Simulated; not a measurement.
**Collinear magnetic orders of hypothetical Cr3CdC**

Does hypothetical Cr3CdC prefer parallel or opposed moments?

Main program and level: unnamed code; LDA; plane-wave spin-polarised DFT, collinear, default PAW files, relaxation of atoms and cell.

### Step 1. Set-up

Symmetry: Pm-3m, No. 221, cubic system. Conventional cell: a = 3.958 Å, b = 3.958 Å, c = 3.958 Å, α = 90.00°, β = 90.00°, γ = 90.00°. Nearest to Cd lie 12 Cr at 2.80 Å. Nearest to Cr lie 2 C at 1.98 Å and 4 Cd at 2.80 Å and 8 Cr at 2.80 Å. Nearest to C lie 6 Cr at 1.98 Å. invented: MgCo3C (Pm-3m) with Cr for Co, Cd for Mg. Farther neighbours are not listed.

### Step 2. A first, coarse relaxation

Cell and atoms are relaxed together, until forces and stress fall under their thresholds.

Input file input.yaml:

```yaml
crystal:
  lattice:
    - [3.957671, 0.0, 0.0]
    - [0.0, 3.957671, 0.0]
    - [0.0, 0.0, 3.957671]
  atoms:
    - { symbol: Cd, position: [0.0, 0.0, 0.0] }
    - { symbol: Cr, position: [0.0, 0.5, 0.5], spin: 2.5 }
    - { symbol: Cr, position: [0.5, 0.0, 0.5], spin: 2.5 }
    - { symbol: Cr, position: [0.5, 0.5, 0.0], spin: 2.5 }
    - { symbol: C, position: [0.5, 0.5, 0.5] }
magnetization:
  spin_polarized: true
kpoints:
  mp_grid: { grid: [6, 6, 6] }
hamiltonian:
  xc: lda
scf:
  occupations: { method: fermi_dirac, width: 0.1 }
  lower_state_search: "off"
relax:
  adjacent_minimum: "off"
  f_tol: 0.05
  max_steps: 40
  cell: { stress_tol: 0.5 }
```

Command:

```console
dft run input.yaml --threads 2 --pin off --max-ram 5120MiB --backend cpu --events-out ev --progress --plain --runs-dir out
```

Numbers of over 12 decimals in the logs are rounded to 6 here.

Log:

```text
Engine: dft, aarch64-unknown-linux-gnu
Pseudopotentials: kind: paw
Pseudopotential: Cd, paw, valence charge 20, recommended cutoff 420 eV (normal), Cd.paw
Pseudopotential: Cr, paw, valence charge 14, recommended cutoff 420 eV (normal), Cr.paw
Pseudopotential: C, paw, valence charge 4, recommended cutoff 420 eV (normal), C.paw
Functional definition: SPW92
  exchange = slater_x
  correlation = pw_c
Crystal: 5 atoms, lattice volume = 61.990 Å³
Basis set: ecut = 420 eV, 1213 PW (Γ)
Bands: 45, of which v1, the nominal top of the filled ones, is band 33 counted from 1 (32 counted from 0)
Symmetry: 48 space group operations
Space group: Pm-3m (ITA 221), of the structure as read, at distance tolerance 4.0e-5 Å
Magnetic group: BNS 221.92 (UNI 1594), of the structure as read, at distance tolerance 4.0e-5 Å
k-points: 20 of 216
Non-local potential: Cd, projectors of the file, l = 0: 3, l = 1: 2, l = 2: 2, l = 3: 1
Non-local potential: Cr, projectors of the file, l = 0: 3, l = 1: 2, l = 2: 3, l = 3: 1
Non-local potential: C, projectors of the file, l = 0: 2, l = 1: 2, l = 2: 1
PAW form: soft (Blöchl's): semilocal exchange-correlation on the pseudo side does not see the compensation charge
PAW frozen core: Cd, regenerated for the run's functional, and the local potential with it (the file was generated under x = pbe(κ = 0.804, μ = 0.219515), c = pbe(β = 0.066725))
PAW frozen core: Cr, regenerated for the run's functional, and the local potential with it (the file was generated under x = pbe(κ = 0.804, μ = 0.219515), c = pbe(β = 0.066725))
PAW frozen core: C, regenerated for the run's functional, and the local potential with it (the file was generated under x = pbe(κ = 0.804, μ = 0.219515), c = pbe(β = 0.066725))
PAW one-centre angular grid: Cd, 590 points (default); XC on 64 Gauss nodes
PAW one-centre angular grid: Cr, 590 points (default); XC on 64 Gauss nodes
PAW one-centre angular grid: C, 110 points (default); XC on 64 Gauss nodes
Initial density: superposition of atomic densities (chi_scale 0.1, normalization cell, long waves kept (reshape's long-wave potential 0.01 eV rms))
Starting moments: Σ|m| = 7.5 μB on 3 of 5 sites
Initial wavefunctions: pseudopotential atomic-orbital guess
Functional: x = slater, c = lda
SCF iter   1: F=—  HF=-18334.312788 eV  |F-HF|=—  |Δ(HF+E_count)|=         —  Δρ=1.84e-1 (↑1.84e-1 ↓6.23e-2)  dr2=2.88e1  dr2_m=4.71e0  M=4.387 μB ∫|m|=4.542 μB  β_m=0.30  ethr=3.10e-3  ⟨swp⟩=5.2  Hψ=5497  notcnv=0
preconditioner: auto → Kerker (q_TF=auto, 2.757 Å⁻¹)  [metal: Δε(μ)=0.006 eV  Ē_g=9.034 eV  σ=0.100 eV  W_gap=0.01  n_scr=26 (ndim 8)  ℏωp=27.5 eV  f_vac=0.000  D(μ)=5.88/eV (n_scr^D=80)]
spin=Collinear: Kerker preconditioning applied to the charge; magnetization (m = ρ↑ − ρ↓) channel mixes plain (no charge-response kernel on spin).
SCF iter   2: F=—  HF=-18329.637571 eV  |F-HF|=—  |Δ(HF+E_count)|=    4.68e0  Δρ=7.90e-2 (↑7.90e-2 ↓4.11e-2)  dr2=5.30e0  dr2_m=1.33e0  M=4.823 μB ∫|m|=5.040 μB  β_m=0.30  ethr=3.10e-3  ⟨swp⟩=3.0  Hψ=3875  notcnv=0  defer=35
SCF iter   3: F=—  HF=-18328.646692 eV  |F-HF|=—  |Δ(HF+E_count)|=   9.91e-1  Δρ=3.62e-2 (↑2.58e-2 ↓3.62e-2)  dr2=4.88e-1  dr2_m=4.20e-1  M=5.004 μB ∫|m|=5.257 μB  β_m=0.30  ethr=3.10e-3  ⟨swp⟩=2.2  Hψ=3000  notcnv=0  defer=39
SCF iter   4: F=—  HF=-18328.524427 eV  |F-HF|=—  |Δ(HF+E_count)|=   1.22e-1  Δρ=3.29e-2 (↑3.29e-2 ↓2.25e-2)  dr2=1.34e-1  dr2_m=4.15e-1  M=4.703 μB ∫|m|=4.954 μB  β_m=0.30  ethr=7.39e-4  ⟨swp⟩=2.0  Hψ=3506  notcnv=0  defer=42
SCF iter   5: F=—  HF=-18328.545038 eV  |F-HF|=—  |Δ(HF+E_count)|=   2.06e-2  Δρ=2.27e-2 (↑1.71e-2 ↓2.27e-2)  dr2=7.27e-2  dr2_m=2.12e-1  M=4.657 μB ∫|m|=4.915 μB  β_m=0.30  ethr=2.03e-4  ⟨swp⟩=2.4  Hψ=3116  notcnv=0  defer=42
[...]
WARN: the starting moments were not kept: the SCF closed with an absolute magnetisation of 8.7e-5 μB, where they sum to 7.5 μB in size (3 sites). That is at most 0.1 of that sum. Measured as dr2_m measures the in/out step, that magnetisation stands 2.3e-9 eV from none, at or under the dr2_threshold of 1.0e-7 eV: it is no larger than a step whose dr2_m would equal this threshold. The system may hold no moment; this SC [...]
SCF 1 converged in 28 iterations: F = -18328.682678 eV  dr2 = 5.93e-11
[...]
relax step   1: F+E_penalty+E_count = -18328.68267754 eV  Δ(F+E_penalty+E_count) = +0.000e0 eV  max|allowed force component| = 6.369e-29 eV/Å  Δτ_max = 0.0000 Å  P = -16.124 GPa  Ω = 61.990 Å³  (28 SCF iters, dr2 threshold 1.00e-7 eV, accepted)
[...]
relax step   2: F+E_penalty+E_count = -18328.93728732 eV  Δ(F+E_penalty+E_count) = -2.546e-1 eV  max|allowed force component| = 1.294e-29 eV/Å  Δτ_max = 0.0000 Å  P = -1.920 GPa  Ω = 57.783 Å³  energy of the carried Pulay correction = +5.561e-3 eV  (11 SCF iters, dr2 threshold 5.00e-7 eV, accepted)
[...]
relax step   4: F+E_penalty+E_count = -18328.93621413 eV  Δ(F+E_penalty+E_count) = +4.516e-3 eV  max|allowed force component| = 1.041e-28 eV/Å  Δτ_max = 0.0000 Å  P = +0.163 GPa  Ω = 57.258 Å³  stress off target by 1.63e-1 GPa  SCF on the basis re-selected at this cell (its energy is not comparable with the rows above)  (5 SCF iters)
basis re-selected at this cell: Δ(F+E_penalty+E_count) = +4.516e-3 eV, ΔP = -0.114 GPa vs the last step (what re-selecting the basis moved, of the pressure what is left beyond the Pulay correction that the steps carried, after the strain that the cell walked since its last selection, with what the two solves' SCF thresholds leave and, on support functions, any second-order correction that the steps lacked; it is no m [...]
SCF converged after 5 iterations
Magnetization: 0.0001 μB (33.0000 up, 33.0000 down)
Absolute magnetization: 0.0001 μB (∫|ρ↑−ρ↓|, with the PAW one-centre terms)
Spin contamination: 0.0000 ħ² per cell (⟨S²⟩ above its minimum at these occupations)
Per-site moments (μB) at R_I (Å): [(3.2351590458897657e-7, 1.124228), (1.6318097722936604e-5, 0.794949), (1.6318097723042578e-5, 0.794949), (1.6318097722850176e-5, 0.794949), (-4.365491796725421e-7, 0.794949)]
Free energy (F): -18328.936214 eV
Harris-Foulkes:  -18328.936214 eV  (|F-HF|=1.68e-9)
Internal energy: -18328.715714 eV  (E = F + TS)
E sigma→0 (E₀):  -18328.825964 eV
Entropy (-TS):   -0.220500 eV (-44.100 meV/atom)
Fermi energy:    18.277842 eV
--- Per-component energies (eV) ---
  E_band       = -744.611060
  E_kinetic    = 1632.455378
  E_local      = -6286.765768  (includes V_loc(G=0)·N_el)
  E_nonlocal   = 317.098151
  E_hartree    = 2838.240379
  E_xc         = -644.522137
  E_vxc        = -821.227707  (∫ρ·V_xc dr)
  E_paw        = -7458.232566  (= ΣΔE_a)
  E_vpaw       = -1262.656987  (= ΣTr[D̂ρ^β])
  E_aug_tail   = 0.000978  (compensation charges beyond the density's cutoff)
  E_ewald      = -8728.914905
  E_core_change = 1.924776  (= ΣΔE_core)
  E_smearing   = -0.220500  (= −TS)
  E_closure    = 0.000000  (closes the sum)
  Σ components = -18328.936214   (vs F -18328.936214, Δ=0.00e0)
--- Forces (eV/Å), atoms counted from 1 ---
  atom   1  Cd     0.00000000    -0.00000000    -0.00000000
  atom   2  Cr     0.00000000     0.00000000     0.00000000
  atom   3  Cr    -0.00000000     0.00000000    -0.00000000
  atom   4  Cr    -0.00000000    -0.00000000     0.00000000
  atom   5  C      0.00000000    -0.00000000     0.00000000
  max |Σ_I F_I| component: 1.11e-28 eV/Å
--- Stress (GPa, compression-positive) ---
        0.163411       0.000000      -0.000000
        0.000000       0.163411      -0.000000
       -0.000000      -0.000000       0.163411
  P = ⅓ Tr σ = 0.1634 GPa (1.634 kbar)
--- Relaxed structure (3 steps of the walk, 3 accepted, 1 SCFs on fresh bases) ---
  F+E_penalty+E_count = -18328.93621413 eV   max|allowed force component| = 1.041e-28 eV/Å   (the final SCF, on the basis selected at the relaxed cell)
  cell:  # Å, volume = 57.2580 Å³
    - [3.854299, 0, 0]
    - [0, 3.854299, 0]
    - [0, 0, 3.854299]
  atoms:
    - { symbol: Cd, position: [0, 0, 0] }
    - { symbol: Cr, position: [0, 0.500000, 0.500000] }
    - { symbol: Cr, position: [0.500000, 0, 0.500000] }
    - { symbol: Cr, position: [0.500000, 0.500000, 0] }
    - { symbol: C, position: [0.500000, 0.500000, 0.500000] }
```

Elapsed: 21 s, on 2 threads of Arm Neoverse V1, shared host; peak memory 0.4 GiB; 40 s of CPU time.

Relaxation path:

| step | energy less that of the first step (eV) | largest force component (eV/Å) | pressure (GPa) | volume (Å³) |
| --- | --- | --- | --- | --- |
| 1 | 0.0000 | 0.0000 | -16.12 | 61.99 |
| 2 | -0.2546 | 0.0000 | -1.92 | 57.78 |
| 3 | -0.2581 | 0.0000 | 0.28 | 57.26 |
| 4* | -0.2535 | 0.0000 | 0.16 | 57.26 |

Relaxation steps marked * repeat the geometry before them on a plane-wave basis chosen anew for their cell, so energy and pressure can jump there.

The run keeps the 48 symmetry operations that it works with, so distortions that break them were not tested.

| conventional cell, symmetrised | before | after | change |
| --- | --- | --- | --- |
| a (Å) | 3.958 | 3.854 | -2.6 % |
| b (Å) | 3.958 | 3.854 | -2.6 % |
| c (Å) | 3.958 | 3.854 | -2.6 % |
| volume (Å³/atom) | 12.40 | 11.45 | -7.6 % |

The relaxed structure:

```xyz
5
Lattice="3.8543 0.0000 0.0000 0.0000 3.8543 0.0000 0.0000 0.0000 3.8543" Properties=species:S:1:pos:R:3 pbc="T T T"
Cd    0.0000    0.0000    0.0000
Cr    0.0000    1.9271    1.9271
Cr    1.9271    0.0000    1.9271
Cr    1.9271    1.9271    0.0000
C     1.9271    1.9271    1.9271
```

The relaxation ends with a pressure of 0.16 GPa.

### Step 3. Relaxing the structure

This relaxation starts from the cell in which the run before ended, with a plane-wave basis chosen for that cell.

input.yaml, the sections that differ from step 2:

```yaml
crystal:
  lattice:
    - [3.85429856, 0.0, 0.0]
    - [0.0, 3.85429856, 0.0]
    - [0.0, 0.0, 3.85429856]
  atoms:
    - { symbol: Cd, position: [0.0, 0.0, 0.0] }
    - { symbol: Cr, position: [0.0, 0.5, 0.5], spin: 2.5 }
    - { symbol: Cr, position: [0.5, 0.0, 0.5], spin: 2.5 }
    - { symbol: Cr, position: [0.5, 0.5, 0.0], spin: 2.5 }
    - { symbol: C, position: [0.5, 0.5, 0.5] }
kpoints:
  mp_grid: { grid: [10, 10, 10] }
relax:
  adjacent_minimum: "off"
  f_tol: 0.01
  max_steps: 60
  cell: {}
# magnetization, hamiltonian, scf: as in step 2
```

Log:

```text
[...]
Crystal: 5 atoms, lattice volume = 57.258 Å³
Basis set: ecut = 420 eV, 1141 PW (Γ)
Bands: 45, of which v1, the nominal top of the filled ones, is band 33 counted from 1 (32 counted from 0)
Symmetry: 48 space group operations
[...]
k-points: 56 of 1000
[...]
Starting moments: Σ|m| = 7.5 μB on 3 of 5 sites
[...]
SCF iter   1: F=—  HF=-18334.513900 eV  |F-HF|=—  |Δ(HF+E_count)|=         —  Δρ=1.99e-1 (↑1.99e-1 ↓7.00e-2)  dr2=2.86e1  dr2_m=5.65e0  M=3.949 μB ∫|m|=4.085 μB  β_m=0.30  ethr=3.10e-3  ⟨swp⟩=5.3  Hψ=15580  notcnv=0
[...]
SCF iter  22: F=-18328.933035 eV  HF=-18328.933035 eV  |F-HF|=8.37e-11  |Δ(HF+E_count)|=  8.80e-10  Δρ=2.49e-7 (↑2.37e-7 ↓2.49e-7)  dr2=1.01e-10  dr2_m=5.41e-13  M=0.000 μB ∫|m|=0.000 μB  ethr=1.34e-11  ⟨swp⟩=1.3  Hψ=11514  notcnv=0
[...]
SCF 1 converged in 22 iterations: F = -18328.933035 eV  dr2 = 1.01e-10
[...]
relax step   1: F+E_penalty+E_count = -18328.93303455 eV  Δ(F+E_penalty+E_count) = +0.000e0 eV  max|allowed force component| = 3.231e-28 eV/Å  Δτ_max = 0.0000 Å  P = +0.180 GPa  Ω = 57.258 Å³  (22 SCF iters, dr2 threshold 1.00e-7 eV, accepted)
[...]
relax step   2: F+E_penalty+E_count = -18328.93300819 eV  Δ(F+E_penalty+E_count) = +2.636e-5 eV  max|allowed force component| = 2.062e-29 eV/Å  Δτ_max = 0.0000 Å  P = +0.036 GPa  Ω = 57.291 Å³  energy of the carried Pulay correction = -4.888e-5 eV  (9 SCF iters, dr2 threshold 8.10e-8 eV, accepted)
[...]
relax step   3: F+E_penalty+E_count = -18328.93308464 eV  Δ(F+E_penalty+E_count) = -7.645e-5 eV  max|allowed force component| = 1.178e-29 eV/Å  Δτ_max = 0.0000 Å  P = +0.037 GPa  Ω = 57.291 Å³  stress off target by 3.69e-2 GPa  SCF on the basis re-selected at this cell (its energy is not comparable with the rows above)  (4 SCF iters)
basis re-selected at this cell: Δ(F+E_penalty+E_count) = -7.645e-5 eV, ΔP = +0.001 GPa vs the last step (what re-selecting the basis moved, of the pressure what is left beyond the Pulay correction that the steps carried, after the strain that the cell walked since its last selection, with what the two solves' SCF thresholds leave and, on support functions, any second-order correction that the steps lacked; it is no m [...]
SCF converged after 4 iterations
Magnetization: -0.0000 μB (33.0000 up, 33.0000 down)
Absolute magnetization: 0.0000 μB (∫|ρ↑−ρ↓|, with the PAW one-centre terms)
[...]
Per-site moments (μB) at R_I (Å): [(-1.1957807413612872e-7, 1.124447), (-4.8520715243257444e-6, 0.795104), (-4.852071524313939e-6, 0.795104), (-4.852071524235488e-6, 0.795104), (1.16193848678371e-7, 0.795104)]
Free energy (F): -18328.933085 eV
[...]
Internal energy: -18328.706988 eV  (E = F + TS)
E sigma→0 (E₀):  -18328.820036 eV
Entropy (-TS):   -0.226097 eV (-45.219 meV/atom)
Fermi energy:    18.269477 eV
[...]
--- Stress (GPa, compression-positive) ---
        0.036938       0.000000       0.000000
        0.000000       0.036938       0.000000
        0.000000       0.000000       0.036938
  P = ⅓ Tr σ = 0.0369 GPa (0.369 kbar)
--- Relaxed structure (2 steps of the walk, 2 accepted, 1 SCFs on fresh bases) ---
[...]
cell:  # Å, volume = 57.2914 Å³
    - [3.855049, 0, 0]
    - [0, 3.855049, 0.0]
    - [0, 0.0, 3.855049]
  atoms:
    - { symbol: Cd, position: [0, 0, 0] }
    - { symbol: Cr, position: [0, 0.5, 0.5] }
    - { symbol: Cr, position: [0.5, 0, 0.5] }
    - { symbol: Cr, position: [0.5, 0.5, 0] }
    - { symbol: C, position: [0.5, 0.5, 0.5] }
```

Run time: 34 s. Hardware: 2 threads; peak memory 0.49 GiB.

Little changed from the start: no atom moved by 0.005 Å and no cell edge by 0.1 %.

### Step 4. Start 1: ferro +++

The density is converged from the given moments; the state reached depends on that start.

All moments start parallel, the simplest order.

input.yaml, as its differences from that of step 3:

```diff
@@ -2,5 +2,5 @@
   lattice:
-    - [3.85429856, 0.0, 0.0]
-    - [0.0, 3.85429856, 0.0]
-    - [0.0, 0.0, 3.85429856]
+    - [3.85504914, 0.0, 0.0]
+    - [0.0, 3.85504914, 0.0]
+    - [0.0, 0.0, 3.85504914]
   atoms:
@@ -19,7 +19,6 @@
   occupations: { method: fermi_dirac, width: 0.1 }
-  lower_state_search: "off"
-relax:
-  adjacent_minimum: "off"
-  f_tol: 0.01
-  max_steps: 60
-  cell: {}
+checkpoint:
+  write: ground.run
+  compress: false
+  write_wavefunctions: false
+  write_every: 100000
```

Log:

```text
[...]
Crystal: 5 atoms, lattice volume = 57.291 Å³
Basis set: ecut = 420 eV, 1141 PW (Γ)
Bands: 45, of which v1, the nominal top of the filled ones, is band 33 counted from 1 (32 counted from 0)
Symmetry: 48 space group operations
[...]
k-points: 56 of 1000
[...]
Starting moments: Σ|m| = 7.5 μB on 3 of 5 sites
[...]
SCF iter   1: F=—  HF=-18339.983360 eV  |F-HF|=—  |Δ(HF+E_count)|=         —  Δρ=2.30e-1 (↑2.30e-1 ↓8.65e-2)  dr2=2.76e1  dr2_m=9.88e0  M=0.821 μB ∫|m|=0.891 μB  β_m=0.30  ethr=3.10e-3  ⟨swp⟩=5.3  Hψ=15541  notcnv=0
[...]
SCF iter  12: F=-18328.933085 eV  HF=-18328.933085 eV  |F-HF|=1.53e-10  |Δ(HF+E_count)|=   4.15e-9  Δρ=4.81e-7 (↑4.81e-7 ↓3.93e-7)  dr2=3.36e-10  dr2_m=6.91e-12  M=-0.000 μB ∫|m|=0.000 μB  ethr=2.54e-11  ⟨swp⟩=1.0  Hψ=12319  notcnv=0
SCF 1 converged in 12 iterations: F = -18328.933085 eV  dr2 = 3.36e-10
[...]
Symmetry: 16 space group operations
k-points: 126 of 1000
[...]
SCF iter   5: F=-18328.933142 eV  HF=-18328.933142 eV  |F-HF|=7.13e-10  |Δ(HF+E_count)|=   6.96e-8  Δρ=7.00e-7 (↑7.00e-7 ↓6.69e-7)  dr2=7.14e-10  dr2_m=2.07e-11  M=-0.009 μB ∫|m|=0.578 μB  ethr=1.52e-10  ⟨swp⟩=1.0  Hψ=23745  notcnv=0
an SCF along what the orbitals of the run's state read of its open shells (or to have them read: on a GPU, or by another smearing), with 32 of the crystal's symmetry operations given up (126 k-points in place of 56), reached no lower state that the run goes on to. This is no proof of a minimum
[...]
SCF converged after 12 iterations
Magnetization: -0.0000 μB (33.0000 up, 33.0000 down)
Absolute magnetization: 0.0000 μB (∫|ρ↑−ρ↓|, with the PAW one-centre terms)
[...]
Per-site moments (μB) at R_I (Å): [(-1.798623621564486e-7, 1.124447), (-7.389709098732109e-6, 0.795104), (-7.389709098650257e-6, 0.795104), (-7.3897090987187984e-6, 0.795104), (1.1374858724783503e-7, 0.795104)]
Free energy (F): -18328.933085 eV
[...]
Internal energy: -18328.706988 eV  (E = F + TS)
E sigma→0 (E₀):  -18328.820036 eV
Entropy (-TS):   -0.226097 eV (-45.219 meV/atom)
Fermi energy:    18.269474 eV
[...]
```

It took 2.2 min on 2 threads; peak memory 2 GiB.

The site moment vanishes on all atoms.

The run ends non-magnetic by the rule used here (no moment over 0.15 μB; the largest is 0.000).

(Part 1 of 2 ends here.)

[Logs and program files are shortened in this print: banners, set-up blocks, solver, clock and traceback lines can be left out without a mark of their own.]

[Logs are printed without paths, hosts, clocks, repeated set-up lines and the standing remarks that a program may print on its own settings, such as how far it seeks lower states.]

[Hosts, paths, dates, database ids (printed as entryN), source tags and the programs' standing remarks are cut or masked in the printed files.]

[Where a cell is said to come from a database of computed structures, the database is the Materials Project.]
